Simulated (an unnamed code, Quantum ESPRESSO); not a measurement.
# BaO (Fm-3m): the LO frequency by hand

Aim: work out the LO frequency and the static dielectric constant of BaO (Fm-3m) from one linear-response run, then check them.

Program: Quantum ESPRESSO 8.0 development, patched. Level of theory: DFT LDA, scalar-relativistic, plane waves, PseudoDojo norm-conserving pseudopotentials. Results are calculated unless marked as measured.

The database entry behind the starting cell differs from later determinations by our own check (about 0.7 % short), so it need not match the best structure at ambient conditions.

### Step 1. The relaxed structure

Symmetry: Fm-3m, No. 225, cubic system. Conventional cell: a = 5.452 Å, b = 5.452 Å, c = 5.452 Å, α = 90.00°, β = 90.00°, γ = 90.00°. Ba has 6 O at 2.73 Å nearest. O has 6 Ba at 2.73 Å nearest. Farther neighbours and most contacts between anions are not listed.

This is the cell after its relaxation at this level of theory, not the database cell from which that began.

### Step 2. What the response run gave

A linear-response run on the relaxed cell, with the response to an electric field; only its zone-centre results are used. Cutoff 84 Ry, k mesh 8×8×8.

The program printed:

```text
[banners, grids, parts of the stress and lines that vanish by symmetry left out]
Program PHONON v.8.0dev
     Dynamical matrices for q-points given in input
     (   1q-points):
[...]
Exchange-correlation= PW
                           (   1   4   0   0   0   0   0)
[...]
kinetic-energy cut-off    =      84.0000  Ry
     charge density cut-off    =     336.0000  Ry
     convergence threshold     =      1.0E-18
[...]
Exchange-correlation= PW
                           (   1   4   0   0   0   0   0)
[...]
q = (   0.0000000   0.0000000   0.0000000 )
     49 Sym.Ops. (with q -> -q+G )
     G cutoff =  903.4524  (  28475 G-vectors)     FFT grid: ( 45, 45, 45)
     number of k points=    29
[...]
Mode symmetry, O_h (m-3m)  point group:
[...]
Dielectric constant
[...]
End of electric fields calculation
          Dielectric constant in cartesian axis
          (       4.332430531       0.000000000       0.000000000 )
          (      -0.000000000       4.332430531      -0.000000000 )
          (       0.000000000      -0.000000000       4.332430531 )
          Effective charges (d Force / dE) in cartesian axis without acoustic sum rule applied (asr)
           atom    1  Ba    Mean Z*:        2.79718
      Ex  (        2.79718       -0.00000       -0.00000 )
      Ey  (       -0.00000        2.79718        0.00000 )
      Ez  (       -0.00000        0.00000        2.79718 )
           atom    2  O     Mean Z*:       -2.79758
      Ex  (       -2.79758        0.00000       -0.00000 )
      Ey  (       -0.00000       -2.79758       -0.00000 )
      Ez  (        0.00000       -0.00000       -2.79758 )
          Effective charges Sum: Mean:       -0.00039
[...]
Effective charges (d Force / dE) in cartesian axis with asr applied:
           atom    1  Ba    Mean Z*:        2.79738
[...]
atom    2  O     Mean Z*:       -2.79738
[...]
Dielectric constant from finite-differences
          (       4.332343362      -0.000000000       0.000000000 )
          (      -0.000000000       4.332343362       0.000000000 )
          (       0.000000000       0.000000000       4.332343362 )
[...]
(       0.000000000      -0.000000000       0.000000000 )
          (       0.000000000      -0.000000000       0.000000000 )
          (       0.000000000       0.000000000      -0.000000000 )
          (      -0.000000000      -0.000000000       0.000000000 )
          (      -0.000000000      -0.000000000      -0.000000000 )
          (      -0.000000000      -0.000000000       0.000000000 )
          (       0.000000000       0.000000000      -0.000000000 )
          (       0.000000000      -0.000000000       0.000000000 )
[...]
(       0.000000000       0.000000000       0.000000000 )
          (      -0.000000000      -0.000000000      -0.000000000 )
          (      -0.000000000      -0.000000000      -0.000000000 )
          (      -0.000000000      -0.000000000      -0.000000000 )
          (       0.000000000      -0.000000000       0.000000000 )
[...]
Representation #   1 modes #   1   2   3
[...]
End of self-consistent calculation
     Convergence has been achieved
     Representation #   2 modes #   4   5   6
[...]
End of self-consistent calculation
     Convergence has been achieved
[...]
Dielectric constant in cartesian axis
          (       4.332430531       0.000000000       0.000000000 )
          (      -0.000000000       4.332430531      -0.000000000 )
          (       0.000000000      -0.000000000       4.332430531 )
          Effective charges (d Force / dE) in cartesian axis without acoustic sum rule applied (asr)
           atom    1  Ba    Mean Z*:        2.79718
      Ex  (        2.79718       -0.00000       -0.00000 )
      Ey  (       -0.00000        2.79718        0.00000 )
      Ez  (       -0.00000        0.00000        2.79718 )
           atom    2  O     Mean Z*:       -2.79758
      Ex  (       -2.79758        0.00000       -0.00000 )
      Ey  (       -0.00000       -2.79758       -0.00000 )
      Ez  (        0.00000       -0.00000       -2.79758 )
          Effective charges Sum: Mean:       -0.00039
[...]
Effective charges (d Force / dE) in cartesian axis with asr applied:
           atom    1  Ba    Mean Z*:        2.79738
[...]
atom    2  O     Mean Z*:       -2.79738
[...]
q = (    0.000000000   0.000000000   0.000000000 )
[...]
freq (    1) =      -0.032338 [THz] =      -1.078680 [cm-1]
     freq (    2) =      -0.032338 [THz] =      -1.078680 [cm-1]
     freq (    3) =      -0.032338 [THz] =      -1.078680 [cm-1]
     freq (    4) =       2.928888 [THz] =      97.697190 [cm-1]
     freq (    5) =       2.928888 [THz] =      97.697190 [cm-1]
     freq (    6) =       2.928888 [THz] =      97.697190 [cm-1]
[...]
Mode symmetry, O_h (m-3m)  point group:
     freq (   1-   3) =         -1.1  [cm-1]   --> T_1u G_15  G_4- I
     freq (   4-   6) =         97.7  [cm-1]   --> T_1u G_15  G_4- I

   JOB DONE.
```

```csv
quantity,value
cell volume Ω (Å³),40.517
mass of Ba (u),137.327
mass of O (u),15.999
"Born charge of Ba, raw (e)",2.797
"Born charge of O, raw (e)",-2.798
ε∞,4.332
ω(TO) after the sum rule (cm⁻¹),97.8
```

### Step 3. The calculation

The charges must sum to zero over the cell; taking off their mean, 0.000 e, leaves Z* = 2.797 e on Ba. In the polar mode Ba moves against O, so the reduced mass is μ = 137.33 × 16.00 / 153.33 = 14.330 u.

A longitudinal wave builds up a field that adds to the restoring force: ω(LO)² = ω(TO)² + 4π Z*² / (μ Ω ε∞), in Hartree atomic units. With μ = 26121 electron masses and Ω = 273.42 bohr³ the second term is 3.1781e-06 Ha², or 153087 cm⁻² (1 Ha = 219474.6 cm⁻¹).

So ω(LO) = √(9557 + 153087) = 403.3 cm⁻¹, and by the Lyddane-Sachs-Teller relation ε₀ = ε∞ (ω(LO)/ω(TO))² = 73.73.

### Step 4. Check against the program

The analysis program adds the same non-analytic term to the full matrix, here for q along (1 0 0).

The program printed:

```text
[banner, memory and clock lines left out]
Program DYNMAT v.8.0dev

     Reading Dynamical Matrix from file g.dyn
     ...Force constants read
     ...epsilon and Z* read
     ...Raman cross sections read

     Polarizability (A^3 units)
     multiply by 0.473752 for Clausius-Mossotti correction (not under assume_isolated = 'mt')
        10.744427   -0.000000    0.000000
         0.000000   10.744427   -0.000000
         0.000000   -0.000000   10.744427

     IR activities are in (D/A)^2/amu units

# mode   [cm-1]    [THz]      IR
    1     -0.00   -0.0000    0.0000
    2     -0.00   -0.0000    0.0000
    3      0.00    0.0000    0.0000
    4     97.76    2.9307   12.5991
    5     97.76    2.9307   12.5991
    6    403.29   12.0902   12.5991
```

ε₀ comes from the program's run without a direction of q.

| quantity | by hand | program |
| --- | --- | --- |
| ω(LO) (cm⁻¹) | 403.3 | 403.3 |
| ε₀ | 73.73 | 73.73 |

### Step 5. Outcome

```
TO mode                    : 97.76 cm⁻¹
LO mode                    : 403.3 cm⁻¹
static dielectric constant : 73.73
```

What this shows: The LO mode of BaO (Fm-3m) lies at 403 cm⁻¹, 306 cm⁻¹ above the TO mode; the formula meets the program within 0.1 cm⁻¹, as it must for a cubic crystal with one polar mode. ω(LO)² − ω(TO)² goes with Z*²/ε∞: an error of 5 % in ε∞ would move the LO mode by 9.1 cm⁻¹, and semilocal functionals tend to overestimate ε∞. These are harmonic values at zero temperature, at the volume of this functional, for the structure held cubic; stability elsewhere in the zone is no part of this calculation.

Measured cost of this study's runs, whether or not they are used above (LDA, BaO, 2 atoms, k-mesh 8×8×8, cutoff 84 Ry), on shared hosts:

| program | run | hardware | runs | wall time |
| --- | --- | --- | --- | --- |
| Quantum ESPRESSO's pw.x | SCF | 2 MPI ranks of Intel Xeon Platinum 8375C at 2.90GHz (Ice Lake) | 1 | 16 s |
| Quantum ESPRESSO's ph.x | phonons by linear response | 2 MPI ranks of Intel Xeon Platinum 8375C at 2.90GHz (Ice Lake) | 1 | 11 min |
| Quantum ESPRESSO's dynmat.x | zone-centre modes, IR and Raman | 1 thread of Intel Xeon Platinum 8375C at 2.90GHz (Ice Lake) | 2 | 0.6 to 0.63 s each |

Each time is that of one step. Some steps read the files of earlier runs, which need not all be listed here.

[Host names and launcher messages were left out of these logs when they were recorded.]

[Logs are printed without paths, hosts, clocks, repeated set-up lines and the standing remarks that a program may print on its own settings, such as how far it seeks lower states.]

[Hosts, paths, dates, database ids (printed as entryN), source tags and the programs' standing remarks are cut or masked in the printed files.]
